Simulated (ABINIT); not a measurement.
# Beyond one shot: InP (F-43m), part 2 of 3

Wanted: G0W0 and self-consistent gaps of InP (F-43m), with the cost of the cycles.

ABINIT 10.8.3; LDA and many-body steps on it, plane waves. Known limits of the many-body steps: not at the basis limit; mesh may overstate the screening; screening runs away on this mesh; no spin-orbit coupling; coarse k mesh.

So far. Step 5 (evGW0, cycle 1): Against G0W0 in ABINIT (4×4×4 mesh, 256 bands, screening to 244.9 eV, Godby-Needs plasmon pole), the gap moves by +0.245 eV. This first cycle still uses the starting levels; it takes the full correction, at all points of the mesh, and its linearised value is 1.311 eV. Step 6 (evGW0, cycle 2): Against the cycle before, the gap moves by −0.164 eV.

### Step 7. evGW0, cycle 3

Level of this step: evGW0 on LDA, plane waves, norm-conserving pseudopotentials (ABINIT).

run.abi reads:

```
acell 3*1.0 Angstrom
rprim 
  -0.000000000000 2.934350000000 2.934350000000
  2.934350000000 -0.000000000000 2.934350000000
  2.934350000000 2.934350000000 -0.000000000000
ntypat 2
znucl 49 15
natom 2
typat 1 2
xred 
  0.000000000000 0.000000000000 0.000000000000
  0.250000000000 0.250000000000 0.250000000000
pp_dirpath "pseudos"
pseudos "In.upf, P.upf"
ecut 33
ngkpt 4 4 4
nshiftk 1
shiftk 0 0 0
kptopt 1
chksymbreak 0
istwfk *1
occopt 1
irdwfk 1
optdriver 4
nband 256
gwcalctyp 10
ecutsigx 33
symsigma 1
nkptgw 8
kptgw 
  0.0000000000 0.0000000000 0.0000000000
  0.2500000000 0.0000000000 0.0000000000
  0.5000000000 0.0000000000 0.0000000000
  0.2500000000 0.2500000000 0.0000000000
  0.5000000000 0.2500000000 0.0000000000
  -0.2500000000 0.2500000000 0.0000000000
  0.5000000000 0.5000000000 0.0000000000
  -0.2500000000 0.5000000000 0.2500000000
bdgw 
  11 23
  11 23
  11 23
  11 23
  11 23
  11 23
  11 23
  11 23
ecuteps 9
irdscr 1
ppmodel 1
irdqps 1
indata_prefix "in"
outdata_prefix "out"
tmpdata_prefix "tmp"
```

The run is started by

```
OMP_NUM_THREADS=1 mpirun -n 4 abinit run.abi > log
```

The log of the run:

```text
.Version 10.8.3 of ABINIT. v10.8.2 released Aug 2026.

 Symmetries : space group F-4 3 m (#216); Bravais cF (face-center cubic)
[... echo of the input left out ...]
== DATASET  1 ==================================================================
-   mpi_nproc: 4, omp_nthreads: 1 (-1 if OMP is not activated)

--- !DatasetInfo
iteration_state: {dtset: 1, }
dimensions: {natom: 2, nkpt: 8, mband: 256, nsppol: 1, nspinor: 1, nspden: 1, mpw: 3119, }
cutoff_energies: {ecut:  33.0, pawecutdg:  -1.0, }
[...]
.  kptgw no:  3; Maximum DeltaE = (   0.007   0.000) for band index:  2
[...]
.  kptgw no:  7; Maximum DeltaE = (  -0.012  -0.000) for band index: 13
.  kptgw no:  8; Maximum DeltaE = (  -0.006  -0.000) for band index: 13

== END DATASET(S) ==============================================================
================================================================================

 -outvars: echo values of variables after computation  --------
           etotal      0.0000000000E+00
            nband         256
             nkpt           8
          spgroup         216
 [... the other variables as echoed above ...]

 Calculation completed.
```

It took 21 min on 4 MPI ranks of Arm Neoverse V1, shared host; peak memory 2.1 GiB.

This step gave:

```yaml
quasiparticle_gap_on_the_mesh: 1.417 eV
gap_of_the_density_functional_on_the_mesh: 0.4573 eV
k_of_the_valence_top: 0, 0, 0
k_of_the_conduction_bottom: 0, 0, 0
least_direct_quasiparticle_gap_on_the_computed_points: 1.417 eV
```

Against the cycle before, the gap moves by +0.025 eV.

### Step 8. evGW0, cycle 4

run.abi is that of step 7.

The log of the run:

```text
.Version 10.8.3 of ABINIT. v10.8.2 released Aug 2026.

 Symmetries : space group F-4 3 m (#216); Bravais cF (face-center cubic)
[... echo of the input left out ...]
== DATASET  1 ==================================================================
-   mpi_nproc: 4, omp_nthreads: 1 (-1 if OMP is not activated)

--- !DatasetInfo
iteration_state: {dtset: 1, }
dimensions: {natom: 2, nkpt: 8, mband: 256, nsppol: 1, nspinor: 1, nspden: 1, mpw: 3119, }
cutoff_energies: {ecut:  33.0, pawecutdg:  -1.0, }
[...]
.  kptgw no:  3; Maximum DeltaE = (  -0.000  -0.000) for band index: 11
[...]
.  kptgw no:  7; Maximum DeltaE = (   0.002  -0.000) for band index: 13
.  kptgw no:  8; Maximum DeltaE = (   0.001  -0.000) for band index: 13

== END DATASET(S) ==============================================================
================================================================================

 -outvars: echo values of variables after computation  --------
           etotal      0.0000000000E+00
            nband         256
             nkpt           8
          spgroup         216
 [... the other variables as echoed above ...]

 Calculation completed.
```

Run time: 21 min. Hardware: 4 MPI ranks; peak memory 2.1 GiB.

This step gave:

* quasiparticle gap on the mesh: 1.414 eV
* gap of the density functional on the mesh: 0.4573 eV
* k of the valence top: 0, 0, 0
* k of the conduction bottom: 0, 0, 0
* least direct quasiparticle gap on the computed points: 1.414 eV

Against the cycle before, the gap moves by −0.003 eV.

### Step 9. Screening, 4×4×4 mesh, 256 bands, screening to 244.9 eV

This step: RPA screening on LDA, plane waves, norm-conserving pseudopotentials.

run.abi reads:

```
acell 3*1.0 Angstrom
rprim 
  -0.000000000000 2.934350000000 2.934350000000
  2.934350000000 -0.000000000000 2.934350000000
  2.934350000000 2.934350000000 -0.000000000000
ntypat 2
znucl 49 15
natom 2
typat 1 2
xred 
  0.000000000000 0.000000000000 0.000000000000
  0.250000000000 0.250000000000 0.250000000000
pp_dirpath "pseudos"
pseudos "In.upf, P.upf"
ecut 33
ngkpt 4 4 4
nshiftk 1
shiftk 0 0 0
kptopt 1
chksymbreak 0
istwfk *1
occopt 1
irdwfk 1
optdriver 3
nband 256
ecuteps 9
inclvkb 2
awtr 1
symchi 1
gwcalctyp 10
mbpt_sciss 0.900 eV
nqptdm 1
qptdm 
  0 0 0
indata_prefix "in"
outdata_prefix "out"
tmpdata_prefix "tmp"
```

The log of the run:

```text
.Version 10.8.3 of ABINIT. v10.8.2 released Aug 2026.

 Symmetries : space group F-4 3 m (#216); Bravais cF (face-center cubic)
[... echo of the input left out ...]
== DATASET  1 ==================================================================
-   mpi_nproc: 4, omp_nthreads: 1 (-1 if OMP is not activated)

--- !DatasetInfo
iteration_state: {dtset: 1, }
dimensions: {natom: 2, nkpt: 8, mband: 256, nsppol: 1, nspinor: 1, nspden: 1, mpw: 3119, }
cutoff_energies: {ecut:  33.0, pawecutdg:  -1.0, }
electrons: {nelect:   2.60000000E+01, charge:   0.00000000E+00, occopt:   1.00000000E+00, tsmear:   1.00000000E-02, }

 SCREENING: Calculation of the susceptibility and dielectric matrices

 Based on a program developped by R.W. Godby, V. Olevano, G. Onida, and L. Reining.
 Incorporated in ABINIT by V. Olevano, G.-M. Rignanese, and M. Torrent.
.Using double precision arithmetic ; gwpc =  8

[... cell and pseudopotentials left out ...]
--------------------------------------------------------------------------------

 ==== K-mesh for the wavefunctions ====
 Number of points in the irreducible wedge :     8
[... list of points left out ...]
 Together with 24 symmetry operations and time-reversal symmetry
 yields    64 points in the full Brillouin Zone.

 ==== Q-mesh for the screening function ====
 Number of points in the irreducible wedge :     8
[... list of points left out ...]
 Together with 24 symmetry operations and time-reversal symmetry
 yields    64 points in the full Brillouin Zone.

 setmesh: FFT mesh size selected  =    32x   32x   32
          total number of points  =        32768

 vcoul_init : cutoff-mode = AUXILIARY_FUNCTION
 q-points for optical limit:   1
     1)      0.000010    0.000020    0.000030

 Dielectric matrix will be calculated only for some
 selected q points provided by the user through the input variables
 nqptdm and qptdm

- screening: taking advantage of time-reversal symmetry
- Maximum band index for partially occupied states nbvw = 13
- Remaining bands to be divided among processors   nbcw = 243
- Number of bands treated by each node ~60

 rdqps: reading QP wavefunctions of the previous step
        looking for file in_QPS
 file not found, 1st iteration initialized with KS eigenelements

 screening : performing a first self-consistency
 update of the energies in W by a scissor operator
 applying a scissor operator of [eV] :   0.900

 Number of electrons calculated from density =   26.0000; Expected =   26.0000
 average of density, n =  0.076245
 r_s =    1.4630
 omega_plasma =   26.6355 [eV]

 calculating chi0 at frequencies [eV] :
  1    0.000000E+00    0.000000E+00
  2    0.000000E+00    2.663552E+01

--------------------------------------------------------------------------------
  q-point number  1        q = ( 0.000000, 0.000000, 0.000000) [r.l.u.]
--------------------------------------------------------------------------------
[... chi0 elements left out ...]
 For q-point:  0.000010 0.000020 0.000030
  dielectric constant =  51.2583
  dielectric constant without local fields =  53.0533

  Average fulfillment of the sum rule on Im[epsilon] for q-point    1 :     86.93  [%]
[... wings left out ...]
== END DATASET(S) ==============================================================
================================================================================

 -outvars: echo values of variables after computation  --------
           etotal      0.0000000000E+00
            nband         256
             nkpt           8
          spgroup         216
 [... the other variables as echoed above ...]

 Calculation completed.
```

Elapsed: 17 s, on 4 MPI ranks; peak memory 1.5 GiB.

This step gave:

```yaml
eps_infinity_with_local_fields_on_this_mesh_along_the_program_s_q_direction: 51.26
the_same_without_local_fields: 53.05
plasma_frequency: 26.64 eV
plane_waves_in_the_screening_matrix: 459
```

This screening uses the functional's bands under a rigid shift, the mean opening of the cycle before.

### Step 10. Screening, 4×4×4 mesh, 256 bands, screening to 244.9 eV

This step: RPA screening on LDA from quasiparticle energies, plane waves, norm-conserving pseudopotentials.

Changes to run.abi since step 9:

```diff
@@ -29,7 +29,13 @@
 symchi 1
+irdqps 1
 gwcalctyp 10
-mbpt_sciss 0.900 eV
-nqptdm 1
+nqptdm 7
 qptdm 
-  0 0 0
+  0.2500000000 0.0000000000 0.0000000000
+  0.5000000000 0.0000000000 0.0000000000
+  0.2500000000 0.2500000000 0.0000000000
+  0.5000000000 0.2500000000 0.0000000000
+  -0.2500000000 0.2500000000 0.0000000000
+  0.5000000000 0.5000000000 0.0000000000
+  -0.2500000000 0.5000000000 0.2500000000
 indata_prefix "in"
```

mrgscr.stdin reads:

```
2
merged
q0_SCR
out_SCR
1
```

The run is started by

```
OMP_NUM_THREADS=1 mpirun -n 4 abinit run.abi > log; mrgscr < mrgscr.stdin
```

The log of the run:

```text
.Version 10.8.3 of ABINIT. v10.8.2 released Aug 2026.

 Symmetries : space group F-4 3 m (#216); Bravais cF (face-center cubic)
[... echo of the input left out ...]
== DATASET  1 ==================================================================
-   mpi_nproc: 4, omp_nthreads: 1 (-1 if OMP is not activated)

--- !DatasetInfo
iteration_state: {dtset: 1, }
dimensions: {natom: 2, nkpt: 8, mband: 256, nsppol: 1, nspinor: 1, nspden: 1, mpw: 3119, }
cutoff_energies: {ecut:  33.0, pawecutdg:  -1.0, }
[...]
q-point number  1        q = ( 0.250000, 0.000000, 0.000000) [r.l.u.]
--------------------------------------------------------------------------------
[... chi0 elements left out ...]
  Average fulfillment of the sum rule on Im[epsilon] for q-point    2 :     95.44  [%]

--------------------------------------------------------------------------------
  q-point number  2        q = ( 0.500000, 0.000000, 0.000000) [r.l.u.]
--------------------------------------------------------------------------------
[... chi0 elements left out ...]
  Average fulfillment of the sum rule on Im[epsilon] for q-point    3 :     91.00  [%]

 [... 5 further q-points ...]
```

Wall time 2.1 min (4 MPI ranks); peak memory 1.7 GiB.

This step gave:

```
plasma frequency                    : 26.64 eV
plane waves in the screening matrix : 459
```

This screening reads the quasiparticle levels of the cycle before.

### Step 11. evGW, cycle 1

This step: evGW on LDA, plane waves, norm-conserving pseudopotentials.

Changes to run.abi since step 10:

```diff
@@ -23,12 +23,10 @@
 irdwfk 1
-optdriver 3
+optdriver 4
 nband 256
-ecuteps 9
-inclvkb 2
-awtr 1
-symchi 1
-irdqps 1
 gwcalctyp 10
-nqptdm 7
-qptdm 
+ecutsigx 33
+symsigma 1
+nkptgw 8
+kptgw 
+  0.0000000000 0.0000000000 0.0000000000
   0.2500000000 0.0000000000 0.0000000000
@@ -40,2 +38,15 @@
   -0.2500000000 0.5000000000 0.2500000000
+bdgw 
+  11 23
+  11 23
+  11 23
+  11 23
+  11 23
+  11 23
+  11 23
+  11 23
+ecuteps 9
+irdscr 1
+ppmodel 1
+irdqps 1
 indata_prefix "in"
```

The run is started by

```
OMP_NUM_THREADS=1 mpirun -n 4 abinit run.abi > log
```

The log of the run:

```text
.Version 10.8.3 of ABINIT. v10.8.2 released Aug 2026.

 Symmetries : space group F-4 3 m (#216); Bravais cF (face-center cubic)
[... echo of the input left out ...]
== DATASET  1 ==================================================================
-   mpi_nproc: 4, omp_nthreads: 1 (-1 if OMP is not activated)

--- !DatasetInfo
iteration_state: {dtset: 1, }
dimensions: {natom: 2, nkpt: 8, mband: 256, nsppol: 1, nspinor: 1, nspden: 1, mpw: 3119, }
cutoff_energies: {ecut:  33.0, pawecutdg:  -1.0, }
[...]
.  kptgw no:  3; Maximum DeltaE = (  -0.084   0.000) for band index: 11
[...]
.  kptgw no:  7; Maximum DeltaE = (   0.155  -0.000) for band index:  9
.  kptgw no:  8; Maximum DeltaE = (   0.129  -0.001) for band index: 10

== END DATASET(S) ==============================================================
================================================================================

 -outvars: echo values of variables after computation  --------
           etotal      0.0000000000E+00
            nband         256
             nkpt           8
          spgroup         216
 [... the other variables as echoed above ...]

 Calculation completed.
```

The job ended after 21 min (4 MPI ranks; peak memory 2.1 GiB; 85 min of CPU time).

This step gave:

| Property | Result |
| --- | --- |
| quasiparticle gap on the mesh | 1.498 eV |
| gap of the density functional on the mesh | 0.4573 eV |
| k of the valence top | 0, 0, 0 |
| k of the conduction bottom | 0, 0, 0 |
| least direct quasiparticle gap on the computed points | 1.498 eV |

Against G0W0 in ABINIT (4×4×4 mesh, 256 bands, screening to 244.9 eV, Godby-Needs plasmon pole), the gap moves by +0.187 eV.

### Step 12. Screening, 4×4×4 mesh, 256 bands, screening to 244.9 eV

This step: RPA screening on LDA, plane waves, norm-conserving pseudopotentials.

run.abi reads:

```
acell 3*1.0 Angstrom
rprim 
  -0.000000000000 2.934350000000 2.934350000000
  2.934350000000 -0.000000000000 2.934350000000
  2.934350000000 2.934350000000 -0.000000000000
ntypat 2
znucl 49 15
natom 2
typat 1 2
xred 
  0.000000000000 0.000000000000 0.000000000000
  0.250000000000 0.250000000000 0.250000000000
pp_dirpath "pseudos"
pseudos "In.upf, P.upf"
ecut 33
ngkpt 4 4 4
nshiftk 1
shiftk 0 0 0
kptopt 1
chksymbreak 0
istwfk *1
occopt 1
irdwfk 1
optdriver 3
nband 256
ecuteps 9
inclvkb 2
awtr 1
symchi 1
gwcalctyp 10
mbpt_sciss 1.015 eV
nqptdm 1
qptdm 
  0 0 0
indata_prefix "in"
outdata_prefix "out"
tmpdata_prefix "tmp"
```

The log of the run:

```text
.Version 10.8.3 of ABINIT. v10.8.2 released Aug 2026.

 Symmetries : space group F-4 3 m (#216); Bravais cF (face-center cubic)
[... echo of the input left out ...]
== DATASET  1 ==================================================================
-   mpi_nproc: 4, omp_nthreads: 1 (-1 if OMP is not activated)

--- !DatasetInfo
iteration_state: {dtset: 1, }
dimensions: {natom: 2, nkpt: 8, mband: 256, nsppol: 1, nspinor: 1, nspden: 1, mpw: 3119, }
cutoff_energies: {ecut:  33.0, pawecutdg:  -1.0, }
[...]
[... chi0 elements left out ...]
 For q-point:  0.000010 0.000020 0.000030
  dielectric constant =  48.0202
  dielectric constant without local fields =  49.6601

  Average fulfillment of the sum rule on Im[epsilon] for q-point    1 :     87.12  [%]
[... wings left out ...]
== END DATASET(S) ==============================================================
================================================================================

 -outvars: echo values of variables after computation  --------
           etotal      0.0000000000E+00
            nband         256
             nkpt           8
          spgroup         216
 [... the other variables as echoed above ...]

 Calculation completed.
```

Wall time 18 s (4 MPI ranks); peak memory 1.4 GiB.

This step gave:

- ε∞ with local fields, on this mesh, along the program's q direction: 48.02
- the same without local fields: 49.66
- plasma frequency: 26.64 eV
- plane waves in the screening matrix: 459

This screening uses the functional's bands under a rigid shift, the mean opening of the cycle before.

[end of part 2 of 3]

[Paths, hosts, dates, memory and timing lines, banners, echoed tables and standing remarks are left out of the program output.]

[Logs are printed without paths, hosts, clocks, repeated set-up lines and the standing remarks that a program may print on its own settings, such as how far it seeks lower states.]

[Runs of the session that timed out or met a known fault of the program may be left out.]

[Hosts, paths, dates, database ids (printed as entryN), source tags and the programs' standing remarks are cut or masked in the printed files.]

[G0W0 gaps are taken among the corrected bands and points alone; a level outside them can change the order at an edge.]

[Where the unnamed code stands beside ABINIT at settings called matched, ABINIT's density can come from a denser mesh and the files from another edition; pairs whose starting gaps differed by over 0.03 eV were left out, so agreement reads better than it is.]
